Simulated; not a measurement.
**SnO2 (P4_2/mnm): H_i (bond centre, by O), q = 0**

One charge state (0) of a hydrogen interstitial in SnO2 (P4_2/mnm), run in a cell of 72 host atoms with 1 H put in.

Main program and level: unnamed code; plane-wave PAW DFT, PBEsol; relaxation and single points of a defect supercell.

### 1. Set-up

The cell holds 73 atoms: 24 Sn, 48 O and 1 H. Cell: a = 9.537 Å, b = 9.538 Å, c = 9.634 Å, α = 90.0°, β = 90.0°, γ = 90.0°. It derives from SnO2 (space group P4_2/mnm). Nearest the centre at fractional (0.448, 0.545, 0.583): H73 at 0.00 Å, Sn68 at 1.04 Å, O28 at 1.04 Å, O47 at 2.12 Å, O18 at 2.27 Å, O69 at 2.35 Å, Sn62 at 2.50 Å, O34 at 2.50 Å.

Coordinates:

```xyz
73
Lattice="9.5366 0.0000 0.0000 0.0000 9.5379 0.0000 0.0000 0.0000 9.6341" Properties=species:S:1:pos:R:3 pbc="T T T"
Sn    2.3841    2.3845    1.6057
Sn    0.0000    0.0000    0.0000
O     1.4603    1.4609    0.0000
O     3.8444    0.9235    1.6057
O     0.9239    3.8454    1.6057
O     3.3080    3.3080    0.0000
Sn    2.3841    2.3845    4.8171
Sn    0.0000    0.0000    3.2114
O     1.4603    1.4609    3.2114
O     3.8444    0.9235    4.8171
O     0.9239    3.8454    4.8171
O     3.3080    3.3080    3.2114
Sn    2.3841    2.3845    8.0284
Sn    0.0000    0.0000    6.4228
O     1.4603    1.4609    6.4228
O     3.8444    0.9235    8.0284
O     0.9239    3.8454    8.0284
O     3.3080    3.3080    6.4228
Sn    2.3841    7.1534    1.6057
Sn    0.0000    4.7689    0.0000
O     1.4603    6.2299    0.0000
O     3.8444    5.6925    1.6057
O     0.9239    8.6143    1.6057
O     3.3080    8.0770    0.0000
Sn    2.3841    7.1534    4.8171
Sn    0.0000    4.7689    3.2114
O     1.4603    6.2299    3.2114
O     3.8444    5.6925    4.8171
O     0.9239    8.6143    4.8171
O     3.3080    8.0770    3.2114
Sn    2.3841    7.1534    8.0284
Sn    0.0000    4.7689    6.4228
O     1.4603    6.2299    6.4228
O     3.8444    5.6925    8.0284
O     0.9239    8.6143    8.0284
O     3.3080    8.0770    6.4228
Sn    7.1524    2.3845    1.6057
Sn    4.7683    0.0000    0.0000
O     6.2286    1.4609    0.0000
O     8.6127    0.9235    1.6057
O     5.6921    3.8454    1.6057
O     8.0763    3.3080    0.0000
Sn    7.1524    2.3845    4.8171
Sn    4.7683    0.0000    3.2114
O     6.2286    1.4609    3.2114
O     8.6127    0.9235    4.8171
O     5.6921    3.8454    4.8171
O     8.0763    3.3080    3.2114
Sn    7.1524    2.3845    8.0284
Sn    4.7683    0.0000    6.4228
O     6.2286    1.4609    6.4228
O     8.6127    0.9235    8.0284
O     5.6921    3.8454    8.0284
O     8.0763    3.3080    6.4228
Sn    7.1524    7.1534    1.6057
Sn    4.7683    4.7689    0.0000
O     6.2286    6.2299    0.0000
O     8.6127    5.6925    1.6057
O     5.6921    8.6143    1.6057
O     8.0763    8.0770    0.0000
Sn    7.1524    7.1534    4.8171
Sn    4.7683    4.7689    3.2114
O     6.2286    6.2299    3.2114
O     8.6127    5.6925    4.8171
O     5.6921    8.6143    4.8171
O     8.0763    8.0770    3.2114
Sn    7.1524    7.1534    8.0284
Sn    4.7683    4.7689    6.4228
O     6.2286    6.2299    6.4228
O     8.6127    5.6925    8.0284
O     5.6921    8.6143    8.0284
O     8.0763    8.0770    6.4228
H     4.2720    5.1957    5.6199
```

Screening for the image-charge correction: ε∞ = (4.60, 4.60, 4.91), ε0 = (13.48, 13.48, 10.41), from a response run on this crystal (DFPT, PBEsol) at that run's own cell.

The cell's shortest repeat is 9.5 Å.

Spin is on, and the cell's moment is fixed at 1 μB.

### 2. Relaxation, PBEsol

Each atom starts 0.05 Å or so off its site in a random direction. Forces are taken at one point at (¼, ¼, ¼). The electron count is odd, so at least one spin is unpaired; this run locks the moment at 1 μB.

q0_M1.relax/input.yaml

```yaml
crystal:
  lattice:
    - [4.76829321, 0.0, 0.0]
    - [0.0, 4.76893569, 0.0]
    - [0.0, 0.0, 3.21137958]
  atoms:
    - { symbol: Sn, position: [0.5, 0.5, 0.5] }
    - { symbol: Sn, position: [0.0, 0.0, 0.0] }
    - { symbol: O, position: [0.3062512, 0.30634092, 0.0] }
    - { symbol: O, position: [0.8062512, 0.19365908, 0.5] }
    - { symbol: O, position: [0.1937488, 0.80634092, 0.5] }
    - { symbol: O, position: [0.6937488, 0.69365908, 0.0] }
  supercell: [2, 2, 3]
  defects:
    - { interstitial: { symbol: H, position: [0.447964, 0.54474, 0.583333] } }
basis:
  ecutwfc: 420
  xc_grid: 2
hamiltonian:
  xc: pbesol
  pseudopotentials: { kind: paw, paw: { folder: soft_1 }, xc_functional: pbe }
kpoints:
  mp_grid: { grid: [1, 1, 1], shift: [0.25, 0.25, 0.25] }
magnetization:
  spin_polarized: true
  initial_magnetization: 1
  spin_locking: { lock_magnetization: hard }
scf:
  occupations: { method: fixed }
  max_iter: 80
output:
  forces: true
  charged_corrections: { epsilon: [4.6, 4.6, 4.91], static_epsilon: [13.48, 13.48, 10.41] }
relax:
  f_tol: 0.02
  max_steps: 80
  random_displacement: { amplitude: 0.05, seed: 6058 }
checkpoint:
  write: "../q0_M1.relax.run"
  compress: false
  write_wavefunctions: true
  write_every: 100000
```

Run with:

```bash
dft run input.yaml --threads 4 --pin off --max-ram 15073MiB --backend cpu --events-out ev --progress --plain --runs-dir out
```

Numbers of over 12 decimals in the logs are rounded to 6 here.

The program printed:

```text
[... repeated set-up lines and file paths are left out, and long positions are rounded to six places ...]
Engine: dft, aarch64-unknown-linux-gnu
Pseudopotentials: kind: paw
Pseudopotential: Sn, paw, valence charge 14, recommended cutoff 420 eV (normal), soft_1/Sn.paw
Pseudopotential: O, paw, valence charge 6, recommended cutoff 420 eV (normal), soft_1/O.paw
Pseudopotential: H, paw, valence charge 1, recommended cutoff 420 eV (normal), soft_1/H.paw
Functional definition: PBEsol
  exchange = pbesol_x
  correlation = pbesol_c
Crystal: 73 atoms, lattice volume = 876.309 Å³
Basis set: ecut = 420 eV, 17113 PW (Γ), exchange–correlation on 128×128×144 points (8 copies of the dense FFT grid, shifted against one another)
Bands: 386, of which v1, the nominal top of the filled ones, is band 313 counted from 1 (312 counted from 0)
Symmetry: 1 space group operations
k-points: 1
Non-local potential: Sn, projectors of the file, l = 0: 2, l = 1: 2, l = 2: 2, l = 3: 1
Non-local potential: O, projectors of the file, l = 0: 2, l = 1: 2, l = 2: 1
Non-local potential: H, projectors of the file, l = 0: 2, l = 1: 1
PAW form: soft (Blöchl's): semilocal exchange-correlation on the pseudo side does not see the compensation charge
PAW frozen core: Sn, regenerated for the run's functional, and the local potential with it (the file was generated under x = pbe(κ = 0.804, μ = 0.219515), c = pbe(β = 0.066725))
PAW frozen core: O, regenerated for the run's functional, and the local potential with it (the file was generated under x = pbe(κ = 0.804, μ = 0.219515), c = pbe(β = 0.066725))
PAW one-centre angular grid: Sn, 590 points (default); XC on 64 Gauss nodes
PAW one-centre angular grid: O, 110 points (default); XC on 64 Gauss nodes
PAW one-centre angular grid: H, 110 points (default); XC on 64 Gauss nodes
Initial density: superposition of atomic densities (chi_scale 0.1, normalization cell, long waves kept (reshape's long-wave potential 0.06 eV rms))
Starting moments: Σ|m| = 1 μB on 73 of 73 sites
Initial wavefunctions: pseudopotential atomic-orbital guess
Functional: x = pbesol(κ = 0.804, μ = 0.123457), c = pbesol(β = 0.046)
SCF iter   1: F=—  HF=-169728.319627 eV  |F-HF|=—  |Δ(HF+E_count)|=         —  Δρ=3.58e-2 (↑3.48e-2 ↓3.58e-2)  dr2=3.25e1  dr2_m=8.79e-3  M=1.000 μB ∫|m|=1.012 μB  β_m=0.30  ethr=3.10e-3  ⟨swp⟩=5.0  Hψ=2934  notcnv=0  defer=138
preconditioner: auto → Resta (q_TF=auto, 2.579 Å⁻¹)  ε∞=3.5  [insulator: Δε(μ)=1.135 eV  Ē_g=19.954 eV  n_scr=250 (ndim 8)  ℏωp=31.4 eV  f_vac=0.000  ε∞_Penn≈3.5]
spin=Collinear: Resta preconditioning applied to the charge; magnetization (m = ρ↑ − ρ↓) channel mixes plain (no charge-response kernel on spin).
SCF iter   2: F=—  HF=-169723.431299 eV  |F-HF|=—  |Δ(HF+E_count)|=    4.89e0  Δρ=2.37e-2 (↑2.30e-2 ↓2.37e-2)  dr2=1.27e1  dr2_m=5.23e-3  M=1.000 μB ∫|m|=1.016 μB  β_m=0.53  ethr=3.10e-3  ⟨swp⟩=2.0  Hψ=843  notcnv=0  defer=141
SCF iter   3: F=—  HF=-169720.984909 eV  |F-HF|=—  |Δ(HF+E_count)|=    2.45e0  Δρ=6.13e-3 (↑5.95e-3 ↓6.13e-3)  dr2=8.74e-1  dr2_m=2.59e-4  M=1.000 μB ∫|m|=1.029 μB  β_m=0.63  ethr=2.03e-3  ⟨swp⟩=2.5  Hψ=1265  notcnv=0  defer=142
SCF iter   4: F=—  HF=-169720.943317 eV  |F-HF|=—  |Δ(HF+E_count)|=   4.16e-2  Δρ=1.58e-3 (↑1.58e-3 ↓1.52e-3)  dr2=6.76e-2  dr2_m=1.25e-4  M=1.000 μB ∫|m|=1.037 μB  β_m=0.65  ethr=1.40e-4  ⟨swp⟩=3.0  Hψ=1555  notcnv=0  defer=143
SCF iter   5: F=—  HF=-169720.955896 eV  |F-HF|=—  |Δ(HF+E_count)|=   1.26e-2  Δρ=7.06e-4 (↑7.06e-4 ↓6.99e-4)  dr2=1.39e-2  dr2_m=3.75e-6  M=1.000 μB ∫|m|=1.038 μB  β_m=0.66  ethr=1.08e-5  ⟨swp⟩=3.5  Hψ=1659  notcnv=0  defer=143
SCF iter   6: F=—  HF=-169720.959438 eV  |F-HF|=—  |Δ(HF+E_count)|=   3.54e-3  Δρ=2.37e-4 (↑2.33e-4 ↓2.37e-4)  dr2=1.52e-3  dr2_m=9.76e-7  M=1.000 μB ∫|m|=1.038 μB  β_m=0.77  ethr=2.23e-6  ⟨swp⟩=3.0  Hψ=1555  notcnv=0  defer=143
SCF iter   7: F=—  HF=-169720.961891 eV  |F-HF|=—  |Δ(HF+E_count)|=   2.45e-3  Δρ=1.38e-4 (↑1.38e-4 ↓1.35e-4)  dr2=5.54e-4  dr2_m=4.12e-7  M=1.000 μB ∫|m|=1.038 μB  β_m=0.65  ethr=2.43e-7  ⟨swp⟩=2.0  Hψ=1106  notcnv=0  defer=142
SCF iter   8: F=—  HF=-169720.961822 eV  |F-HF|=—  |Δ(HF+E_count)|=   6.85e-5  Δρ=2.85e-5 (↑2.82e-5 ↓2.85e-5)  dr2=2.27e-5  dr2_m=2.58e-8  M=1.000 μB ∫|m|=1.038 μB  β_m=0.75  ethr=8.86e-8  ⟨swp⟩=2.0  Hψ=1098  notcnv=0  defer=142
SCF iter   9: F=-169720.961837 eV  HF=-169720.961837 eV  |F-HF|=6.18e-7  |Δ(HF+E_count)|=   1.50e-5  Δρ=1.08e-5 (↑1.08e-5 ↓1.08e-5)  dr2=3.58e-6  dr2_m=4.25e-9  M=1.000 μB ∫|m|=1.038 μB  ethr=1.60e-9  ⟨swp⟩=4.0  Hψ=2414  notcnv=0
SCF 1 converged in 9 iterations: F = -169720.961837 eV  dr2 = 3.58e-6
  greatest PAW one-centre occupation: 0.997 electrons in one spin orbital (limit 2), on the Sn atom at site 25 (counted from 0), in its partial waves of l = 2
relax step   1: F+E_penalty+E_count = -169720.96183666 eV  Δ(F+E_penalty+E_count) = +0.000e0 eV  max|allowed force component| = 2.971e1 eV/Å  Δτ_max = 0.0000 Å  (9 SCF iters, dr2 threshold 1.00e-5 eV, accepted)
[... the SCF cycles and remarks between the steps are left out from here to the last step ...]
relax step   2: F+E_penalty+E_count = -169729.57940238 eV  Δ(F+E_penalty+E_count) = -8.618e0 eV  max|allowed force component| = 9.047e0 eV/Å  Δτ_max = 0.1880 Å  (7 SCF iters, dr2 threshold 1.00e-4 eV, accepted)
relax step   3: F+E_penalty+E_count = -169731.92078391 eV  Δ(F+E_penalty+E_count) = -2.341e0 eV  max|allowed force component| = 2.656e0 eV/Å  Δτ_max = 0.1944 Å  (6 SCF iters, dr2 threshold 1.00e-4 eV, accepted)
relax step   4: F+E_penalty+E_count = -169732.64188291 eV  Δ(F+E_penalty+E_count) = -7.211e-1 eV  max|allowed force component| = 1.363e0 eV/Å  Δτ_max = 0.1953 Å  (6 SCF iters, dr2 threshold 1.00e-4 eV, accepted)
relax step   5: F+E_penalty+E_count = -169732.94386737 eV  Δ(F+E_penalty+E_count) = -3.020e-1 eV  max|allowed force component| = 1.659e0 eV/Å  Δτ_max = 0.1949 Å  (5 SCF iters, dr2 threshold 1.00e-4 eV, accepted)
relax step   6: F+E_penalty+E_count = -169733.30127621 eV  Δ(F+E_penalty+E_count) = -3.574e-1 eV  max|allowed force component| = 1.181e0 eV/Å  Δτ_max = 0.1951 Å  (6 SCF iters, dr2 threshold 1.00e-4 eV, accepted)
relax step   7: F+E_penalty+E_count = -169733.58428417 eV  Δ(F+E_penalty+E_count) = -2.830e-1 eV  max|allowed force component| = 1.846e0 eV/Å  Δτ_max = 0.1951 Å  (5 SCF iters, dr2 threshold 1.00e-4 eV, accepted)
relax step   8: F+E_penalty+E_count = -169733.90803291 eV  Δ(F+E_penalty+E_count) = -3.237e-1 eV  max|allowed force component| = 1.516e0 eV/Å  Δτ_max = 0.2000 Å  (6 SCF iters, dr2 threshold 1.00e-4 eV, accepted)
relax step   9: F+E_penalty+E_count = -169734.15218445 eV  Δ(F+E_penalty+E_count) = -2.442e-1 eV  max|allowed force component| = 8.530e-1 eV/Å  Δτ_max = 0.2000 Å  (5 SCF iters, dr2 threshold 1.00e-4 eV, accepted)
relax step  10: F+E_penalty+E_count = -169734.27215604 eV  Δ(F+E_penalty+E_count) = -1.200e-1 eV  max|allowed force component| = 2.800e-1 eV/Å  Δτ_max = 0.2000 Å  (5 SCF iters, dr2 threshold 1.00e-4 eV, accepted)
relax step  11: F+E_penalty+E_count = -169734.29611860 eV  Δ(F+E_penalty+E_count) = -2.396e-2 eV  max|allowed force component| = 7.636e-2 eV/Å  Δτ_max = 0.1339 Å  (6 SCF iters, dr2 threshold 8.44e-6 eV, accepted)
relax step  12: F+E_penalty+E_count = -169734.29672734 eV  Δ(F+E_penalty+E_count) = -6.087e-4 eV  max|allowed force component| = 2.302e-2 eV/Å  Δτ_max = 0.0132 Å  (6 SCF iters, dr2 threshold 4.34e-7 eV, accepted)
relax step  13: F+E_penalty+E_count = -169734.29664979 eV  Δ(F+E_penalty+E_count) = +7.755e-5 eV  max|allowed force component| = 7.827e-2 eV/Å  Δτ_max = 0.0087 Å  (6 SCF iters, rejected (line search))
relax step  14: F+E_penalty+E_count = -169734.29672739 eV  Δ(F+E_penalty+E_count) = -4.368e-8 eV  max|allowed force component| = 2.304e-2 eV/Å  Δτ_max = 0.0000 Å  (6 SCF iters, accepted)
relax step  15: F+E_penalty+E_count = -169734.29665440 eV  Δ(F+E_penalty+E_count) = +7.298e-5 eV  max|allowed force component| = 7.747e-2 eV/Å  Δτ_max = 0.0086 Å  (6 SCF iters, rejected (line search))
SCF iter   1: F=—  HF=-169734.295528 eV  |F-HF|=—  |Δ(HF+E_count)|=         —  Δρ=1.03e-4 (↑1.02e-4 ↓1.03e-4)  dr2=1.17e-4  dr2_m=4.89e-8  M=1.000 μB ∫|m|=1.037 μB  β_m=0.30  ethr=2.07e-7  ⟨swp⟩=4.0  Hψ=1719  notcnv=0  defer=143
SCF iter   2: F=—  HF=-169734.295512 eV  |F-HF|=—  |Δ(HF+E_count)|=   1.63e-5  Δρ=7.11e-5 (↑7.10e-5 ↓7.11e-5)  dr2=5.18e-5  dr2_m=2.59e-8  M=1.000 μB ∫|m|=1.037 μB  β_m=0.57  ethr=1.87e-8  ⟨swp⟩=2.0  Hψ=838  notcnv=0  defer=139
SCF iter   3: F=—  HF=-169734.296881 eV  |F-HF|=—  |Δ(HF+E_count)|=   1.37e-3  Δρ=1.33e-5 (↑1.32e-5 ↓1.33e-5)  dr2=3.19e-6  dr2_m=1.58e-9  M=1.000 μB ∫|m|=1.037 μB  β_m=0.59  ethr=8.29e-9  ⟨swp⟩=2.0  Hψ=1159  notcnv=0  defer=139
SCF iter   4: F=—  HF=-169734.296881 eV  |F-HF|=—  |Δ(HF+E_count)|=   1.73e-8  Δρ=3.65e-6 (↑3.65e-6 ↓3.65e-6)  dr2=4.01e-7  dr2_m=1.99e-10  M=1.000 μB ∫|m|=1.037 μB  β_m=0.71  ethr=5.10e-10  ⟨swp⟩=2.0  Hψ=1258  notcnv=0  defer=139
SCF iter   5: F=—  HF=-169734.296881 eV  |F-HF|=—  |Δ(HF+E_count)|=   7.04e-9  Δρ=2.22e-6 (↑2.20e-6 ↓2.22e-6)  dr2=1.53e-7  dr2_m=2.14e-11  M=1.000 μB ∫|m|=1.037 μB  β_m=0.63  ethr=1.60e-11  ⟨swp⟩=5.0  Hψ=2320  notcnv=0
SCF iter   6: F=-169734.296881 eV  HF=-169734.296881 eV  |F-HF|=5.82e-10  |Δ(HF+E_count)|=   2.24e-8  Δρ=5.64e-7 (↑5.49e-7 ↓5.64e-7)  dr2=7.87e-9  dr2_m=4.64e-12  M=1.000 μB ∫|m|=1.037 μB  ethr=1.60e-11  ⟨swp⟩=4.0  Hψ=2173  notcnv=0
SCF 16 converged in 6 iterations: F = -169734.296881 eV  dr2 = 7.87e-9
relax step  16: F+E_penalty+E_count = -169734.29688077 eV  Δ(F+E_penalty+E_count) = -1.534e-4 eV  max|allowed force component| = 7.309e-3 eV/Å  Δτ_max = 0.0042 Å  (6 SCF iters, accepted)
NSCF: frozen V_eff on 1 k-points
the band table was solved once a step of the walk had ended and its energy, with any forces and stress, was formed, with the checks that follow a solve (3291 applications of the Hamiltonian). They found nothing against the state; [...]
SCF converged after 6 iterations
Stability checked in part: among states of this total moment the steps that led to this state did not find it unstable. No probe was made; neither looks for a lower state of another moment (fixed_total_moment; see scf.lower_state_search)
Magnetization: 1.0000 μB (313.0000 up, 312.0000 down)
Absolute magnetization: 1.0211 μB (∫|ρ↑−ρ↓|, with the PAW one-centre terms)
Spin contamination: 0.0001 ħ² per cell (⟨S²⟩ above its minimum at these occupations)
Per-site moments (μB) at R_I (Å): [(0.00766207, 0.851898), (0.00618583, 0.851353), (0.010656, 0.852270), [... 70 left out ...]
Free energy (F): -169734.296881 eV
Harris-Foulkes:  -169734.296881 eV  (|F-HF|=5.82e-10)
Internal energy: -169734.296881 eV  (E = F + TS)
E sigma→0 (E₀):  -169734.296881 eV
Fermi energy:    11.180206 (↑ 11.180206, ↓ 8.984749) eV
--- Per-component energies (eV) ---
  E_band       = -1579.992475
  E_kinetic    = 12205.208730
  E_local      = -38344.037120  (includes V_loc(G=0)·N_el)
  E_nonlocal   = 6073.303141
  E_hartree    = 17379.124886
  E_xc         = -6376.482871
  E_vxc        = -6281.557905  (∫ρ·V_xc dr)
  E_paw        = -110748.461381  (= ΣΔE_a)
  E_vpaw       = -9991.206089  (= ΣTr[D̂ρ^β])
  E_aug_tail   = 0.045756  (compensation charges beyond the density's cutoff)
  E_ewald      = -49931.527990
  E_core_change = 8.529969  (= ΣΔE_core)
  E_smearing   = -0.000000  (= −TS)
  E_closure    = -0.000000  (closes the sum)
  Σ components = -169734.296881   (vs F -169734.296881, Δ=0.00e0)
--- Forces (eV/Å), atoms counted from 1 ---
  atom   1  Sn     0.00087315     0.00012157    -0.00155957
  atom   2  Sn    -0.00004231     0.00092118    -0.00011884
  [... 15 atoms left out ...]
  atom  18  O      0.00293311     0.00078192     0.00100388
  [... 6 atoms left out ...]
  atom  25  Sn     0.00177841     0.00310829     0.00054896
  [... 2 atoms left out ...]
  atom  28  O     -0.00730907    -0.00590647    -0.00292510
  [... 4 atoms left out ...]
  atom  33  O     -0.00085438     0.00002654    -0.00134369
  atom  34  O     -0.00110466     0.00056143     0.00000562
  [... 12 atoms left out ...]
  atom  47  O     -0.00034232     0.00047385     0.00047633
  [... 14 atoms left out ...]
  atom  62  Sn     0.00041282    -0.00057686    -0.00222288
  [... 5 atoms left out ...]
  atom  68  Sn    -0.00243072    -0.00149882     0.00132678
  atom  69  O      0.00094653    -0.00045218     0.00008145
  [... 3 atoms left out ...]
  atom  73  H      0.00526528     0.00090635     0.00164599
  max |Σ_I F_I| component: 1.01e-4 eV/Å
--- Band table (eV) ---
  k-point 0 ↑: bands = ["-11.9542", "-11.8067", "-11.6941", "-11.6748", [... 378 left out ...] "19.9048", "19.9300", "19.9702", "20.0008"]
  k-point 0 ↓: bands = ["-11.9453", "-11.7979", "-11.6857", "-11.6657", [... 378 left out ...] "19.9289", "19.9549", "19.9951", "20.0248"]
--- Relaxed structure (16 steps of the walk, 14 accepted, 0 SCFs on fresh bases) ---
  F+E_penalty+E_count = -169734.29688077 eV   max|allowed force component| = 7.309e-3 eV/Å
  atoms:
    - { symbol: Sn, position: [0.252102, 0.250213, 0.167907] }
    - { symbol: Sn, position: [0.004187, -0.002216, 0.001506] }
    [... 15 atoms left out ...]
    - { symbol: O, position: [0.351959, 0.344318, 0.666796] }
    [... 6 atoms left out ...]
    - { symbol: Sn, position: [0.245047, 0.765257, 0.501517] }
    [... 2 atoms left out ...]
    - { symbol: O, position: [0.380105, 0.580073, 0.501526] }
    [... 4 atoms left out ...]
    - { symbol: O, position: [0.153544, 0.658604, 0.666030] }
    - { symbol: O, position: [0.403848, 0.594227, 0.832949] }
    [... 12 atoms left out ...]
    - { symbol: O, position: [0.600359, 0.407612, 0.501502] }
    [... 14 atoms left out ...]
    - { symbol: Sn, position: [0.507695, 0.493611, 0.329241] }
    [... 5 atoms left out ...]
    - { symbol: Sn, position: [0.507699, 0.493595, 0.673755] }
    - { symbol: O, position: [0.649082, 0.655027, 0.666040] }
    [... 3 atoms left out ...]
    - { symbol: H, position: [0.296839, 0.514964, 0.501400] }
```

It took 6.9 min on 4 threads of Arm Neoverse V2, shared host; peak memory 3.7 GiB; 27 min of CPU time.

Step by step:

```
step  energy less that of the first step (eV)  largest force component (eV/Å)
   1                                   0.0000                         29.7070
   2                                  -8.6176                          9.0469
   3                                 -10.9589                          2.6563
   4                                 -11.6800                          1.3625
   5                                 -11.9820                          1.6592
   6                                 -12.3394                          1.1813
   7                                 -12.6224                          1.8463
   8                                 -12.9462                          1.5155
   9                                 -13.1903                          0.8530
  10                                 -13.3103                          0.2800
  11                                 -13.3343                          0.0764
  12                                 -13.3349                          0.0230
  13                                 -13.3348                          0.0783
  14                                 -13.3349                          0.0230
  15                                 -13.3348                          0.0775
  16                                 -13.3350                          0.0073
```

Relaxation steps 13, 15 were tried and not accepted.

The atoms that moved most (Å, from the sites as typed, ahead of the random displacement, the mean shift of all atoms taken out):

```
atom      dx      dy      dz  length
 H73  -1.443  -0.284  -0.793   1.671
 O28  -0.221  -0.160   0.011   0.273
 O11   0.178   0.113   0.011   0.211
Sn25  -0.049   0.146   0.011   0.154
Sn68   0.071  -0.061   0.065   0.114
Sn62   0.071  -0.061  -0.043   0.103
 O29  -0.009   0.087   0.011   0.088
 O53   0.058   0.001   0.049   0.076
```

The largest force component ends at 0.0073 eV/Å, within the tolerance of 0.02 eV/Å. The energy fell by 13.34 eV, counted from the randomly displaced start.

Neighbours of H73 at the end:

```
atom  distance (Å)
 O28         1.008
 O11         1.973
 O12         2.334
 O18         2.338
Sn25         2.438
 O33         2.502
 O27         2.502
Sn62         2.615
Sn68         2.616
 Sn7         2.633
```

(Part 1 of 2 ends here.)

[Logs are printed without paths, hosts, clocks, repeated set-up lines and the standing remarks that a program may print on its own settings, such as how far it seeks lower states.]

[Hosts, paths, dates, database ids (printed as entryN), source tags and the programs' standing remarks are cut or masked in the printed files.]

[A defect's name tells the site on which it was built; relaxed atoms can leave that site.]

[For some hosts the program warned that the k-mesh of the response run may be too coarse for force constants and the static dielectric constant; such warnings are not shown here.]
